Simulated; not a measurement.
# GaSe: band edges against volume, part 2 of 3

How does the volume move the gap of GaSe? The cell was relaxed beforehand at this level; its volume lies 7.5 % under that of the starting entry.

DFT PBEsol, scalar-relativistic, plane waves, PAW.

So far, gap (eV): step 5 (curvature at the band edges, V/V0 1.06) 1.34; step 8 (V/V0 1.03) 1.17.

## 9. Another volume, V/V0 0.97

The cell differs from the one that the last finished run ended in (a 8.666 → 8.363 Å, b 8.666 → 8.363 Å, c 8.666 → 8.363 Å, α 25.0 → 25.6°, β 25.0 → 25.6°, γ 25.0 → 25.6°).

input.yaml reads:

```yaml
crystal:
  lattice:
    - [1.8546461243, 1.0707804391, 8.0844524657]
    - [-1.8546461243, 1.0707804391, 8.0844524657]
    - [0.0, -2.1415608782, 8.0844524657]
  atoms:
    - { symbol: Ga, position: [0.0498082527, 0.0498082527, 0.0498082527] }
    - { symbol: Ga, position: [0.9505371293, 0.9505371293, 0.9505371293] }
    - { symbol: Se, position: [0.7642876792, 0.7642876792, 0.7642876792] }
    - { symbol: Se, position: [0.5693669388, 0.5693669388, 0.5693669388] }
kpoints:
  mp_grid: { grid: [9, 9, 9] }
hamiltonian:
  xc: pbesol
scf:
  occupations: { method: gaussian, width: 0.02 }
output:
  forces: true
  stress: true
  eigenvalues: true
relax:
  adjacent_minimum: "off"
  f_tol: 0.001
  max_steps: 60
  cell: { stress_tol: 0.02, fix: [volume] }
```

Run with:

```console
dft run input.yaml --threads 4 --pin off --max-ram 8192MiB --backend cpu --events-out ev --progress --plain --runs-dir out
```

It took 34 s on 4 threads of Arm Neoverse V2, shared host; peak memory 0.55 GiB.

The steps of the relaxation:

| step | energy less that of the first step (eV) | largest force component (eV/Å) | pressure (GPa) | volume (Å³) |
| --- | --- | --- | --- | --- |
| 1 | 0.0000 | 0.2435 | 1.90 | 96.33 |
| 2 | -0.0120 | 0.0325 | 0.66 | 96.33 |
| 3 | -0.0129 | 0.0036 | 0.53 | 96.33 |
| 4 | -0.0129 | 0.0014 | 0.52 | 96.33 |
| 5 | -0.0129 | 0.0004 | 0.52 | 96.33 |
| 6* | -0.0129 | 0.0004 | 0.52 | 96.33 |

Relaxation steps marked * repeat the geometry before them on a plane-wave basis chosen anew for their cell, so energy and pressure can jump there.

Forces are held to the 6 operations that the run works with; a distortion that breaks them can't arise in this run.

```
conventional cell, symmetrised  before   after  change
                         a (Å)   3.709   3.737  +0.8 %
                         b (Å)   3.709   3.737  +0.8 %
                         c (Å)  24.253  23.893  -1.5 %
              volume (Å³/atom)   24.08   24.08  +0.0 %
```

The atoms that moved most (Å, as changes of fractional coordinates times the final cell):

```
atom     dx     dy      dz  length
 Se4  0.000  0.000  -0.058   0.058
 Se3  0.000  0.000   0.057   0.057
 Ga1  0.000  0.000   0.028   0.028
 Ga2  0.000  0.000  -0.027   0.027
```

The relaxed structure:

```xyz
4
Lattice="1.8686 1.0788 7.9644 -1.8686 1.0788 7.9644 0.0000 -2.1576 7.9644" Properties=species:S:1:pos:R:3 pbc="T T T"
Ga    0.0000    0.0000    1.2176
Ga    0.0000    0.0000   22.6841
Se    0.0000    0.0000   18.3185
Se    0.0000    0.0000   13.5463
```

The relaxation ends with a largest force component of 3.7e-4 eV/Å.

## 10. Bands over the whole zone, V/V0 0.97

input.yaml reads:

```yaml
crystal:
  lattice:
    - [1.8685760606, 1.0788228916, 7.9643651504]
    - [-1.8685760606, 1.0788228916, 7.9643651504]
    - [0.0, -2.1576457832, 7.9643651504]
  atoms:
    - { symbol: Ga, position: [0.0509615769, 0.0509615769, 0.0509615769] }
    - { symbol: Ga, position: [0.9493993643, 0.9493993643, 0.9493993643] }
    - { symbol: Se, position: [0.766686288, 0.766686288, 0.766686288] }
    - { symbol: Se, position: [0.5669527708, 0.5669527708, 0.5669527708] }
kpoints:
  mp_grid: { grid: [9, 9, 9] }
  band_path:
    path:
      - [[0.0, 0.0, 0.0], [-0.5, -0.5, -0.5], [-0.5, -0.17889893, -0.82110107]]
      - [[-0.17889893, 0.17889893, -0.5], [0.0, 0.0, -0.5], [0.0, 0.0, 0.0], [0.0, 0.33944946, -0.33944946]]
      - [[-0.33944946, 0.0, -0.66055054], [-0.5, 0.0, -0.5], [0.0, 0.0, 0.0]]
    npoints: 8
hamiltonian:
  xc: pbesol
scf:
  occupations: { method: gaussian, width: 0.01 }
  n_extra_bands: 10
output:
  eigenvalues: true
  boltztrap: { nscf_kmesh: [18, 18, 18] }
checkpoint:
  read: start.run
  write: ck
  compress: false
  write_wavefunctions: false
  write_every: 100000
```

Wall time 37 s (4 threads); peak memory 1.1 GiB.

## 11. Curvature at the band edges, V/V0 0.97

input.yaml, the sections that differ from step 10:

```yaml
kpoints:
  mp_grid: { grid: [9, 9, 9] }
output:
  eigenvalues: true
  eigenstates:
    kpoints:
      - [-0.5, -0.5, -0.5]
      - [-0.497620855, -0.502379145, -0.5]
      - [-0.4986264, -0.4986264, -0.5027472]
      - [-0.489859455, -0.489859455, -0.489859455]
      - [-0.497346409, -0.500711028, -0.501942564]
      - [-0.499288972, -0.502653591, -0.498057436]
      - [-0.491147243, -0.494511862, -0.492829552]
      - [-0.505488138, -0.508852757, -0.507170448]
      [... 204 more points cut here ...]
# crystal, hamiltonian, scf, checkpoint: as in step 10
```

It took 17 s on 4 threads; peak memory 0.65 GiB; 66 s of CPU time.

At V/V0 = 0.97 the gap is 0.91 eV, from T to T, against 1.17 eV (T to T) at 1.03.

## 12. Another volume, V/V0 0.94

The cell differs from the one that the last finished run ended in (a 8.251 → 8.276 Å, b 8.251 → 8.276 Å, c 8.251 → 8.276 Å, α 26.2 → 25.6°, β 26.2 → 25.6°, γ 26.2 → 25.6°).

input.yaml reads:

```yaml
crystal:
  lattice:
    - [1.8353254888, 1.059625665, 8.0002332947]
    - [-1.8353254888, 1.059625665, 8.0002332947]
    - [0.0, -2.11925133, 8.0002332947]
  atoms:
    - { symbol: Ga, position: [0.0498082527, 0.0498082527, 0.0498082527] }
    - { symbol: Ga, position: [0.9505371293, 0.9505371293, 0.9505371293] }
    - { symbol: Se, position: [0.7642876792, 0.7642876792, 0.7642876792] }
    - { symbol: Se, position: [0.5693669388, 0.5693669388, 0.5693669388] }
kpoints:
  mp_grid: { grid: [9, 9, 9] }
hamiltonian:
  xc: pbesol
scf:
  occupations: { method: gaussian, width: 0.02 }
output:
  forces: true
  stress: true
  eigenvalues: true
relax:
  adjacent_minimum: "off"
  f_tol: 0.001
  max_steps: 60
  cell: { stress_tol: 0.02, fix: [volume] }
```

Wall time 34 s (4 threads); peak memory 0.55 GiB; 2.2 min of CPU time.

Step by step:

```
step  energy less that of the first step (eV)  largest force component (eV/Å)  pressure (GPa)  volume (Å³)
   1                                   0.0000                          0.5170            4.15        93.35
   2                                  -0.0495                          0.0445            1.58        93.35
   3                                  -0.0513                          0.0095            1.40        93.35
   4                                  -0.0513                          0.0032            1.40        93.35
   5                                  -0.0513                          0.0000            1.40        93.35
  6*                                  -0.0514                          0.0001            1.40        93.35
```

Relaxation steps marked * repeat the geometry before them on a plane-wave basis chosen anew for their cell, so energy and pressure can jump there.

Forces are held to the 6 operations that the run works with; a distortion that breaks them can't arise in this run.

| conventional cell, symmetrised | before | after | change |
| --- | --- | --- | --- |
| a (Å) | 3.671 | 3.720 | +1.4 % |
| b (Å) | 3.671 | 3.720 | +1.4 % |
| c (Å) | 24.001 | 23.364 | -2.7 % |
| volume (Å³/atom) | 23.34 | 23.34 | +0.0 % |

The atoms that moved most (Å, as changes of fractional coordinates times the final cell):

```
atom     dx     dy      dz  length
 Se4  0.000  0.000  -0.107   0.107
 Se3  0.000  0.000   0.106   0.106
 Ga1  0.000  0.000   0.050   0.050
 Ga2  0.000  0.000  -0.049   0.049
```

The relaxed structure:

```xyz
4
Lattice="1.8602 1.0740 7.7880 -1.8602 1.0740 7.7880 0.0000 -2.1479 7.7880" Properties=species:S:1:pos:R:3 pbc="T T T"
Ga    0.0000    0.0000    1.2132
Ga    0.0000    0.0000   22.1597
Se    0.0000    0.0000   17.9630
Se    0.0000    0.0000   13.1955
```

The relaxation ends with a largest force component of 5.7e-5 eV/Å.

## 13. Bands over the whole zone, V/V0 0.94

input.yaml reads:

```yaml
crystal:
  lattice:
    - [1.8601674063, 1.0739681528, 7.7879791994]
    - [-1.8601674063, 1.0739681528, 7.7879791994]
    - [0.0, -2.1479363056, 7.7879791994]
  atoms:
    - { symbol: Ga, position: [0.0519272987, 0.0519272987, 0.0519272987] }
    - { symbol: Ga, position: [0.9484575838, 0.9484575838, 0.9484575838] }
    - { symbol: Se, position: [0.7688334798, 0.7688334798, 0.7688334798] }
    - { symbol: Se, position: [0.5647816377, 0.5647816377, 0.5647816377] }
kpoints:
  mp_grid: { grid: [9, 9, 9] }
  band_path:
    path:
      - [[0.0, 0.0, 0.0], [-0.5, -0.5, -0.5], [-0.5, -0.17934441, -0.82065559]]
      - [[-0.17934441, 0.17934441, -0.5], [0.0, 0.0, -0.5], [0.0, 0.0, 0.0], [0.0, 0.33967221, -0.33967221]]
      - [[-0.33967221, 0.0, -0.66032779], [-0.5, 0.0, -0.5], [0.0, 0.0, 0.0]]
    npoints: 8
hamiltonian:
  xc: pbesol
scf:
  occupations: { method: gaussian, width: 0.01 }
  n_extra_bands: 10
output:
  eigenvalues: true
  boltztrap: { nscf_kmesh: [18, 18, 18] }
checkpoint:
  read: start.run
  write: ck
  compress: false
  write_wavefunctions: false
  write_every: 100000
```

Wall time 35 s (4 threads); peak memory 1.1 GiB.

Electronic bands along the path, in eV, zero at the Fermi level of the run; v1 is the highest filled band, c1 the lowest empty one:

| point | v4 | v3 | v2 | v1 | c1 | c2 | c3 | c4 |
| --- | --- | --- | --- | --- | --- | --- | --- | --- |
| Γ | -1.88 | -1.88 | -1.84 | -1.84 | 1.52 | 1.75 | 3.50 | 3.50 |
| halfway | -1.96 | -1.75 | -1.75 | -1.44 | 1.15 | 1.71 | 3.45 | 3.45 |
| T | -2.00 | -1.71 | -1.71 | -0.42 | 0.44 | 1.67 | 3.41 | 3.41 |
| halfway | -4.16 | -3.48 | -3.01 | -1.38 | 2.17 | 2.50 | 3.56 | 4.13 |
| H2 | -5.01 | -3.59 | -3.20 | -2.79 | 0.94 | 2.11 | 3.23 | 4.33 |
| jump to H0 | -5.01 | -3.59 | -3.20 | -2.79 | 0.94 | 2.11 | 3.23 | 4.33 |
| halfway | -4.49 | -4.09 | -3.09 | -2.44 | 1.42 | 1.94 | 3.00 | 4.12 |
| L | -3.35 | -3.22 | -3.20 | -2.59 | 0.51 | 1.33 | 3.21 | 3.28 |
| halfway | -2.93 | -2.68 | -2.58 | -1.80 | 1.24 | 1.88 | 3.66 | 4.07 |
| Γ | -1.88 | -1.88 | -1.84 | -1.84 | 1.52 | 1.75 | 3.50 | 3.50 |
| halfway | -3.49 | -3.33 | -2.65 | -1.79 | 1.90 | 2.12 | 2.94 | 4.35 |
| S0 | -5.04 | -3.64 | -3.18 | -2.75 | 1.00 | 1.98 | 3.36 | 4.20 |
| jump to S2 | -5.04 | -3.64 | -3.18 | -2.75 | 1.00 | 1.98 | 3.36 | 4.20 |
| halfway | -4.05 | -3.69 | -3.42 | -2.62 | 1.15 | 1.54 | 3.33 | 3.83 |
| F | -3.59 | -3.46 | -2.92 | -2.53 | 0.45 | 1.33 | 2.81 | 2.98 |
| halfway | -3.16 | -2.82 | -2.42 | -1.52 | 1.24 | 1.75 | 3.76 | 4.03 |
| Γ | -1.88 | -1.88 | -1.84 | -1.84 | 1.52 | 1.75 | 3.50 | 3.50 |

On this path the gap is direct, 0.86 eV, with the valence top at T and the conduction bottom at T.

## 14. Effective masses, V/V0 0.94

input.yaml, the sections that differ from step 13:

```yaml
kpoints:
  mp_grid: { grid: [9, 9, 9] }
output:
  eigenvalues: true
  eigenstates:
    kpoints:
      - [-0.5, -0.5, -0.5]
      - [-0.497631561, -0.502368439, -0.5]
      - [-0.498632581, -0.498632581, -0.502734837]
      - [-0.490084037, -0.490084037, -0.490084037]
      - [-0.49735835, -0.500707828, -0.501933822]
      - [-0.499292172, -0.50264165, -0.498066178]
      - [-0.491313616, -0.494663094, -0.492988355]
      - [-0.505336906, -0.508686384, -0.507011645]
      [... 204 more points cut here ...]
# crystal, hamiltonian, scf, checkpoint: as in step 13
```

It took 15 s on 4 threads; peak memory 0.63 GiB; 61 s of CPU time.

Principal masses from central differences at 0.008 and 0.03 1/Å; none where several bands meet, where no mass tensor could be fitted or where the gap at the point is too small for a parabola. Band extrema:

| band | point | k1 | k2 | k3 | valleys in the zone | degeneracy | E - E_VBM (eV) | direct gap there (eV) | m1 (m_e) | m2 (m_e) | m3 (m_e) | DOS mass of one valley (m_e) | conductivity mass (m_e) | non-parabolicity (1/eV) |
| --- | --- | --- | --- | --- | --- | --- | --- | --- | --- | --- | --- | --- | --- | --- |
| conduction | T | -0.5 | -0.5 | -0.5 | 1 | 1 | 0.8565 | 0.8565 | 0.087 | 0.114 | 0.114 | 0.104 | 0.103 | 0.78 |
| conduction | F | 0 | -0.5 | -0.5 | 3 | 1 | 0.8646 | 2.972 | 0.209 | 0.22 | 0.776 | 0.329 | 0.282 | - |
| conduction | L | 0 | 0 | -0.5 | 3 | 1 | 0.9304 | 3.104 | 0.192 | 0.277 | 1.89 | 0.465 | 0.321 | - |
| valence | T | -0.5 | -0.5 | -0.5 | 1 | 1 | 0 | 0.8565 | 0.0737 | 1.33 | 1.33 | 0.506 | 0.199 | 1.9 |

At V/V0 = 0.94 the gap is 0.86 eV, from T to T, against 0.91 eV (T to T) at 0.97.

## 15. Another volume, V/V0 0.9

The cell differs from the one that the last finished run ended in (a 8.079 → 8.157 Å, b 8.079 → 8.157 Å, c 8.079 → 8.157 Å, α 26.6 → 25.6°, β 26.6 → 25.6°, γ 26.6 → 25.6°).

input.yaml reads:

```yaml
crystal:
  lattice:
    - [1.8089142557, 1.0443771324, 7.8851060174]
    - [-1.8089142557, 1.0443771324, 7.8851060174]
    - [0.0, -2.0887542649, 7.8851060174]
  atoms:
    - { symbol: Ga, position: [0.0498082527, 0.0498082527, 0.0498082527] }
    - { symbol: Ga, position: [0.9505371293, 0.9505371293, 0.9505371293] }
    - { symbol: Se, position: [0.7642876792, 0.7642876792, 0.7642876792] }
    - { symbol: Se, position: [0.5693669388, 0.5693669388, 0.5693669388] }
kpoints:
  mp_grid: { grid: [9, 9, 9] }
hamiltonian:
  xc: pbesol
scf:
  occupations: { method: gaussian, width: 0.02 }
output:
  forces: true
  stress: true
  eigenvalues: true
relax:
  adjacent_minimum: "off"
  f_tol: 0.001
  max_steps: 60
  cell: { stress_tol: 0.02, fix: [volume] }
```

Wall time 33 s (4 threads); peak memory 0.54 GiB; 2.2 min of CPU time.

The relaxation ends with a largest force component of 2.2e-4 eV/Å.

## 16. Band mesh and path, V/V0 0.9

input.yaml reads:

```yaml
crystal:
  lattice:
    - [1.8439594675, 1.0646104949, 7.5882347646]
    - [-1.8439594675, 1.0646104949, 7.5882347646]
    - [0.0, -2.1292209899, 7.5882347646]
  atoms:
    - { symbol: Ga, position: [0.0529253114, 0.0529253114, 0.0529253114] }
    - { symbol: Ga, position: [0.9475057589, 0.9475057589, 0.9475057589] }
    - { symbol: Se, position: [0.7713003617, 0.7713003617, 0.7713003617] }
    - { symbol: Se, position: [0.5622685681, 0.5622685681, 0.5622685681] }
kpoints:
  mp_grid: { grid: [9, 9, 9] }
  band_path:
    path:
      - [[0.0, 0.0, 0.0], [-0.5, -0.5, -0.5], [-0.5, -0.17978893, -0.82021107]]
      - [[-0.17978893, 0.17978893, -0.5], [0.0, 0.0, -0.5], [0.0, 0.0, 0.0], [0.0, 0.33989446, -0.33989446]]
      - [[-0.33989446, 0.0, -0.66010554], [-0.5, 0.0, -0.5], [0.0, 0.0, 0.0]]
    npoints: 8
hamiltonian:
  xc: pbesol
scf:
  occupations: { method: gaussian, width: 0.01 }
  n_extra_bands: 10
output:
  eigenvalues: true
  boltztrap: { nscf_kmesh: [18, 18, 18] }
checkpoint:
  read: start.run
  write: ck
  compress: false
  write_wavefunctions: false
  write_every: 100000
```

Elapsed: 34 s, on 4 threads; peak memory 1.1 GiB.

The electronic bands at the labelled points (eV, zero at the Fermi level of the run; v1 is the highest filled band, c1 the lowest empty one):

| point | v4 | v3 | v2 | v1 | c1 | c2 | c3 | c4 |
| --- | --- | --- | --- | --- | --- | --- | --- | --- |
| Γ | -1.93 | -1.93 | -1.82 | -1.82 | 1.73 | 1.86 | 3.53 | 3.53 |
| halfway | -2.01 | -1.74 | -1.74 | -1.45 | 1.33 | 1.80 | 3.47 | 3.47 |
| T | -2.05 | -1.69 | -1.69 | -0.32 | 0.56 | 1.75 | 3.41 | 3.41 |
| halfway | -4.22 | -3.57 | -3.04 | -1.41 | 2.12 | 2.62 | 3.66 | 4.14 |
| H2 | -5.17 | -3.71 | -3.34 | -2.84 | 0.81 | 2.17 | 3.17 | 4.38 |
| jump to H0 | -5.17 | -3.71 | -3.34 | -2.84 | 0.81 | 2.17 | 3.17 | 4.38 |
| halfway | -4.68 | -4.24 | -3.25 | -2.41 | 1.38 | 1.98 | 2.98 | 4.12 |
| L | -3.56 | -3.34 | -3.21 | -2.59 | 0.42 | 1.40 | 3.23 | 3.32 |
| halfway | -2.89 | -2.77 | -2.58 | -1.86 | 1.22 | 1.92 | 3.60 | 4.14 |
| Γ | -1.93 | -1.93 | -1.82 | -1.82 | 1.73 | 1.86 | 3.53 | 3.53 |
| halfway | -3.54 | -3.44 | -2.55 | -1.85 | 1.87 | 2.11 | 2.96 | 4.35 |
| S0 | -5.19 | -3.78 | -3.31 | -2.78 | 0.89 | 1.96 | 3.38 | 4.21 |
| jump to S2 | -5.19 | -3.78 | -3.31 | -2.78 | 0.89 | 1.96 | 3.38 | 4.21 |
| halfway | -4.12 | -3.79 | -3.58 | -2.66 | 1.05 | 1.49 | 3.37 | 3.79 |
| F | -3.78 | -3.58 | -2.92 | -2.56 | 0.35 | 1.41 | 2.76 | 2.91 |
| halfway | -3.15 | -2.91 | -2.42 | -1.53 | 1.22 | 1.76 | 3.75 | 4.03 |
| Γ | -1.93 | -1.93 | -1.82 | -1.82 | 1.73 | 1.86 | 3.53 | 3.53 |

On this path the gap is indirect, 0.67 eV, with the valence top at T and the conduction bottom at F. The least direct gap is 0.88 eV.

## 17. Curvature at the band edges, V/V0 0.9

input.yaml, the sections that differ from step 16:

```yaml
kpoints:
  mp_grid: { grid: [9, 9, 9] }
output:
  eigenvalues: true
  eigenstates:
    kpoints:
      - [0.0, -0.5, -0.5]
      - [0.002347802, -0.502347802, -0.5]
      - [0.001355504, -0.498644496, -0.502711008]
      - [0.009661641, -0.490338359, -0.490338359]
      - [0.002618633, -0.500701661, -0.501916972]
      - [0.000701661, -0.502618633, -0.498083028]
      - [0.008491958, -0.494828335, -0.493168188]
      - [-0.005171665, -0.508491958, -0.506831812]
      [... 204 more points cut here ...]
# crystal, hamiltonian, scf, checkpoint: as in step 16
```

Wall time 15 s (4 threads); peak memory 0.62 GiB.

Principal masses from central differences at 0.008 and 0.03 1/Å; none where several bands meet, where no mass tensor could be fitted or where the gap at the point is too small for a parabola. Band extrema:

| band | point | k1 | k2 | k3 | valleys in the zone | degeneracy | E - E_VBM (eV) | direct gap there (eV) | m1 (m_e) | m2 (m_e) | m3 (m_e) | DOS mass of one valley (m_e) | conductivity mass (m_e) | non-parabolicity (1/eV) |
| --- | --- | --- | --- | --- | --- | --- | --- | --- | --- | --- | --- | --- | --- | --- |
| conduction | F | 0 | -0.5 | -0.5 | 3 | 1 | 0.6725 | 2.907 | 0.186 | 0.208 | 0.754 | 0.308 | 0.261 | - |
| conduction | L | 0 | 0 | -0.5 | 3 | 1 | 0.7397 | 3.006 | 0.186 | 0.239 | 1.83 | 0.433 | 0.296 | - |
| conduction | T | -0.5 | -0.5 | -0.5 | 1 | 1 | 0.8767 | 0.8767 | 0.0819 | 0.115 | 0.115 | 0.103 | 0.101 | 0.7 |
| valence | T | -0.5 | -0.5 | -0.5 | 1 | 1 | 0 | 0.8767 | 0.0695 | 1.44 | 1.44 | 0.524 | 0.19 | 1.8 |

At V/V0 = 0.9 the gap is 0.67 eV, from T to F, against 0.86 eV (T to T) at 0.94.

(Continued in part 3 of 3.)

[Launcher and loader lines and one remark on files are left out of these logs.]

[Logs are printed without paths, hosts, clocks, repeated set-up lines and the standing remarks that a program may print on its own settings, such as how far it seeks lower states.]

[Hosts, paths, dates, database ids (printed as entryN), source tags and the programs' standing remarks are cut or masked in the printed files.]
